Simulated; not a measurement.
# H_O in MgO (Fm-3m), charge 0, part 2 of 2

One charge state (0) of a hydrogen on a lattice site in MgO (Fm-3m), run in a cell of 54 host atoms with 1 O taken out and 1 H put in.

Plane-wave PAW DFT, r2SCAN; relaxation and single points of a defect supercell.

So far: Starting point; Geometry, r2SCAN.

## 3. Single point

Level of this step: plane-wave PAW DFT, r2SCAN; single point of a neutral defect supercell on the structure relaxed with r2SCAN; PAW set soft_1.

Defect states can disperse in a cell of this size, so the energy is taken again at a 2×2×2 shifted mesh, on the relaxed structure. This run also reports how far each state near the gap is spread, and the spin density at the nuclei.

The sampling is now a 2×2×2 shifted mesh.

q0_M1.point/input.yaml

```yaml
crystal:
  checkpoint: "../q0_M1.relax.run"
  host: checkpoint
basis:
  ecutwfc: 500
  xc_grid: 2
hamiltonian:
  xc: r2scan
  pseudopotentials: { kind: paw, paw: { folder: soft_1 } }
kpoints:
  mp_grid: { grid: [2, 2, 2], shift: [0.5, 0.5, 0.5] }
magnetization:
  spin_polarized: true
  initial_magnetization: 1
  spin_locking: { lock_magnetization: hard }
scf:
  occupations: { method: fermi_dirac, width: 0.01 }
  max_iter: 60
output:
  forces: true
  eigenvalues: true
  charged_corrections:
    epsilon: 3.24
    static_epsilon: 10.37
    defect_position: [0.5, 0.5, 0.5]
  eigenstates: { localisation: true }
  populations: true
  efg: {}
checkpoint:
  read: "../q0_M1.relax.run"
  write: "../q0_M1.point.run"
  compress: false
  write_wavefunctions: false
  write_every: 100000
```

On the command line:

```sh
$ dft run input.yaml --threads 4 --pin off --max-ram 7536MiB --backend cpu --events-out ev --progress --plain --runs-dir out
```

Numbers of over 12 decimals in the logs are rounded to 6 here.

Log:

```text
[...]
crystal.checkpoint: the structure is that of <dir>, a `relax` run, at its step 9: its result, under r2scan at a charge of 0 e; 54 atoms read, 0 with a starting moment; crystal.structure_sha256 for this input is
[...]
Crystal: 54 atoms, lattice volume = 502.776 Å³
Basis set: ecut = 500 eV, 12675 PW (Γ), exchange–correlation on 144×144×144 points (8 copies of the dense FFT grid, shifted against one another)
Bands: 268, of which v1, the nominal top of the filled ones, is band 214 counted from 1 (213 counted from 0)
Symmetry: 1 space group operations
[...]
k-points: 4 of 8 (time reversal used)
[...]
Stability of the state it starts from, as read at its close in the collinear treatment: not read, because the mixer in use, unlike msr1, does not test its closes by its own steps (another_mixer); its run was given moments
Starting moments: Σ|m| = 1 μB on 54 of 54 sites; this step starts from the density that it was given
[...]
SCF iter  10: F=-66896.166163 eV  HF=-66896.166163 eV  |F-HF|=6.55e-10  |Δ(HF+E_count)|=   1.41e-8  Δρ=8.51e-7 (↑8.40e-7 ↓8.51e-7)  dr2=9.42e-9  dr2_τ=1.58e-10  dr2_m=2.07e-10  M=1.000 μB ∫|m|=1.081 μB  ethr=1.64e-11  ⟨swp⟩=3.5  Hψ=4585  notcnv=0
SCF 1 converged in 10 iterations: F = -66896.166163 eV  dr2 = 9.42e-9
[...]
this state was not tested for a lower state beside it, because the mixer in use, unlike msr1, does not test its closes by its own steps (another_mixer; see scf.mixing.algorithm and scf.lower_state_search)
SCF converged after 10 iterations
Magnetization: 1.0000 μB (214.0000 up, 213.0000 down)
Absolute magnetization: 1.0720 μB (∫|ρ↑−ρ↓|, with the PAW one-centre terms)
[...]
Per-site moments (μB) at R_I (Å): [(0.000170667, 0.864613), (0.00074052, 0.866407), (0.00017624, 0.863116), [... 51 left out ...]
Free energy (F): -66896.166163 eV
[...]
Internal energy: -66896.166163 eV  (E = F + TS)
E sigma→0 (E₀):  -66896.166163 eV
Fermi energy:    13.274475 (↑ 13.454768, ↓ 10.606969) eV
[...]
--- Forces (eV/Å), atoms counted from 1 ---
  atom   1  Mg    -0.00044041    -0.00148996    -0.00106236
  atom   2  O     -0.00005737    -0.00022347    -0.00099698
  [... 25 atoms left out ...]
  atom  28  H      0.05963970     0.05613808     0.05930088
  atom  29  Mg    -0.03201868    -0.03171790     0.11699392
  [... 2 atoms left out ...]
  atom  32  O      0.00220322    -0.00599399     0.01436861
  atom  33  Mg    -0.02998136     0.11688112    -0.03377384
  [... 1 atom left out ...]
  atom  35  Mg    -0.07662665     0.00204758     0.00609108
  [... 4 atoms left out ...]
  atom  40  O     -0.00709421     0.01374206     0.00543666
  [... 3 atoms left out ...]
  atom  44  O     -0.00514575     0.00224191     0.01483652
  atom  45  Mg     0.11772560    -0.02911230    -0.03322337
  [... 1 atom left out ...]
  atom  47  Mg     0.00223073    -0.07776607     0.00415954
  [... 3 atoms left out ...]
  atom  51  Mg     0.00736020     0.00524650    -0.07779208
  [... 3 atoms left out ...]
  max |Σ_I F_I| component: 3.80e-2 eV/Å
--- PAW observables at the nuclei: V_zz in 10²¹ V/m², potentials from the cell's mean, atoms counted from 1 ---
  [... 54 lines on atoms farther from the defect left out ...]
  atom  28  H  V_zz =    -0.590787   η = 0.0049   by run symmetry: allowed
            electrostatic potential = -46.231742 V   contact ρ = 3.125238 e/Å³   contact ρ_s (e/Å³): all electrons +0.253032, valence +0.255189
  atom  29  Mg V_zz =    +0.716638   η = 0.9259   by run symmetry: allowed
[...]
atom  32  O  V_zz =    +0.793562   η = 0.5450   by run symmetry: allowed
[...]
atom  33  Mg V_zz =    +0.712905   η = 0.9372   by run symmetry: allowed
[...]
atom  35  Mg V_zz =    -0.626404   η = 0.7645   by run symmetry: allowed
[...]
atom  40  O  V_zz =    +0.792464   η = 0.5492   by run symmetry: allowed
[...]
atom  44  O  V_zz =    +0.793748   η = 0.5449   by run symmetry: allowed
[...]
atom  45  Mg V_zz =    +0.712495   η = 0.9378   by run symmetry: allowed
[...]
atom  47  Mg V_zz =    -0.629393   η = 0.7496   by run symmetry: allowed
[...]
atom  51  Mg V_zz =    -0.625534   η = 0.7661   by run symmetry: allowed
[...]
--- Band table (eV; the first three rows and the last of 8) ---
[...]
[... further k-points left out ...]
--- Löwdin populations: 54 sites ---
  site symbol       q [e]    m [muB]
     0     Mg      8.4336     0.0002
     1      O      7.4240     0.0006
  [... 25 atoms left out ...]
    27      H      1.6731     0.0394
    28     Mg      8.5758     0.1436
  [... 2 atoms left out ...]
    31      O      7.4219     0.0059
    32     Mg      8.5764     0.1443
  [... 1 atom left out ...]
    34     Mg      8.4469     0.0026
  [... 4 atoms left out ...]
    39      O      7.4219     0.0059
  [... 3 atoms left out ...]
    43      O      7.4219     0.0059
    44     Mg      8.5761     0.1439
  [... 1 atom left out ...]
    46     Mg      8.4470     0.0026
  [... 3 atoms left out ...]
    50     Mg      8.4469     0.0025
  [... 3 atoms left out ...]
  spilling = 0.009308 (of n_electrons = 427.000000)
```

Run time: 2.4 min. Hardware: 4 threads of Arm Neoverse V1, shared host; peak memory 3.7 GiB.

Under r2SCAN at a 2×2×2 shifted mesh the largest force component on this structure is 0.12 eV/Å, so it isn't at rest in these settings.

States next to the filling edge at the first k-point, on the run's own zero (eigenstates.tsv). The participation number counts the atoms that a state is spread over, of 54; bands count from 0.

```csv
spin,band,energy (eV),occupation,participation,largest share on,share
down,207,7.023,1.00,22.1,O52,0.06
down,208,7.186,1.00,25.0,O22,0.06
down,209,7.186,1.00,25.0,O26,0.07
down,210,7.372,1.00,11.5,H28,0.23
down,211,7.459,1.00,26.0,O52,0.06
down,212,7.459,1.00,26.0,O48,0.06
down,213,13.720,0.00,47.8,H28,0.05
down,214,14.811,0.00,19.1,H28,0.15
down,215,15.283,0.00,12.8,H28,0.20
down,216,15.284,0.00,12.8,H28,0.20
down,217,15.954,0.00,48.1,H28,0.03
up,208,7.168,1.00,25.7,O54,0.06
up,209,7.168,1.00,25.7,O16,0.06
up,210,7.261,1.00,18.8,H28,0.14
up,211,7.442,1.00,26.7,O52,0.05
up,212,7.442,1.00,26.8,O48,0.05
up,213,12.671,1.00,9.9,H28,0.21
up,214,14.081,0.00,52.2,H28,0.03
up,215,15.054,0.00,12.4,H28,0.20
up,216,15.056,0.00,12.4,H28,0.20
up,217,15.809,0.00,50.8,O54,0.03
up,218,16.302,0.00,51.0,O22,0.03
```

Under r2SCAN at the first k-point of a 2×2×2 shifted mesh, the highest filled state is spin up, spread over 10 of 54 atoms, and the lowest empty one, 1.05 eV above it, is spin down, spread over 48 of 54 atoms.

Valence electrons by atom (Löwdin), nearest atoms first, with the excess over far atoms of the same element, which can also hold differences between inequivalent host sites (the log counts sites from 0):

```csv
atom,distance from the centre (Å),electrons,excess
H28,0.59,1.673,-
Mg45,2.15,8.576,0.139
Mg51,2.16,8.447,0.010
Mg47,2.16,8.447,0.010
Mg33,2.16,8.576,0.139
Mg29,2.16,8.576,0.139
Mg35,2.17,8.447,0.010
O44,2.94,7.422,-0.005
```

The largest moments in the atoms' spheres: H28 0.08, O26 0.04, O10 0.04, O22 0.04, Mg33 0.03, Mg45 0.03 μB.

Contact couplings A = (2/3) μ0 ge μB gN μN ρs / (2S h), for each element's most abundant magnetic isotope:

```csv
atom,isotope,distance from the centre (Å),contact spin density (e/Å³),A (MHz)
H28,1H,0.59,0.253,167.6
O26,17O,3.04,1.02,-91.4
O10,17O,3.05,1.02,-91.2
O22,17O,3.04,1.01,-91.1
Mg33,25Mg,2.16,1.46,-59.1
Mg45,25Mg,2.15,1.45,-59.0
Mg29,25Mg,2.16,1.45,-58.8
O30,17O,3.01,0.264,-23.7
O46,17O,3.00,0.263,-23.6
O34,17O,3.00,0.261,-23.5
```

From the caveats of place-levels on the r2SCAN run of this state at a 2×2×2 shifted mesh, each cut to its opening words:

- charge 0 (1 μB): its alignment with the host at atomic sites is doubtful: the cell is too small to show whether the defect's potential has decayed: take a larger one
- charge 0 (1 μB): flagged: stability check not made

## 4. Results

| Quantity | Value |
| --- | --- |
| charge | 0 |
| total moment | 1.00 μB, locked in the input |
| energy gained in the first finished relaxation of this state as set up | 1.34 eV, from the randomly displaced start |
| largest displacement from the ideal sites | 0.59 Å |
| neighbours of H28 | Mg 1.88, Mg 1.88, Mg 1.88, O 2.55, O 2.55, O 2.55, Mg 2.55, Mg 2.55, Mg 2.55 Å |
| move of H28 off its site | 0.59 Å |
| highest filled state at the first k-point | spin up, spread over 10 of 54 atoms |
| lowest empty state at the first k-point | 1.05 eV above it, spin down, spread over 48 of 54 atoms |
| largest contact hyperfine coupling | 168 MHz (1H, H28) |

In words: At charge 0 the cell relaxes by 1.34 eV from its start (a figure that depends in part on that start) in its first finished relaxation; after the last one (r2SCAN) atoms stand up to 0.59 Å from the ideal sites; at the first k-point the highest filled state is spread over 10 of 54 atoms and the lowest empty one lies 1.05 eV above it. place-levels (r2SCAN) holds charge 0 at 1 μB, and puts (+1/0) at 5.86 eV and (0/−1) at 5.95 eV above the valence top, with a gap of 5.68 eV. The energy fell by 1.340 eV from the randomly displaced start; against the sites as typed, H28 ends farthest off, by 0.59 Å, once the mean shift is taken out. Keep in mind: the images are only 8.9 Å apart; r2SCAN makes the gap too small and tends to spread out bound carriers; force components of up to 0.12 eV/Å remain in a run at the final settings.

[Logs are printed without paths, hosts, clocks, repeated set-up lines and the standing remarks that a program may print on its own settings, such as how far it seeks lower states.]

[Hosts, paths, dates, database ids (printed as entryN), source tags and the programs' standing remarks are cut or masked in the printed files.]

[A defect's name tells the site on which it was built; relaxed atoms can leave that site.]

[For some hosts the program warned that the k-mesh of the response run may be too coarse for force constants and the static dielectric constant; such warnings are not shown here.]
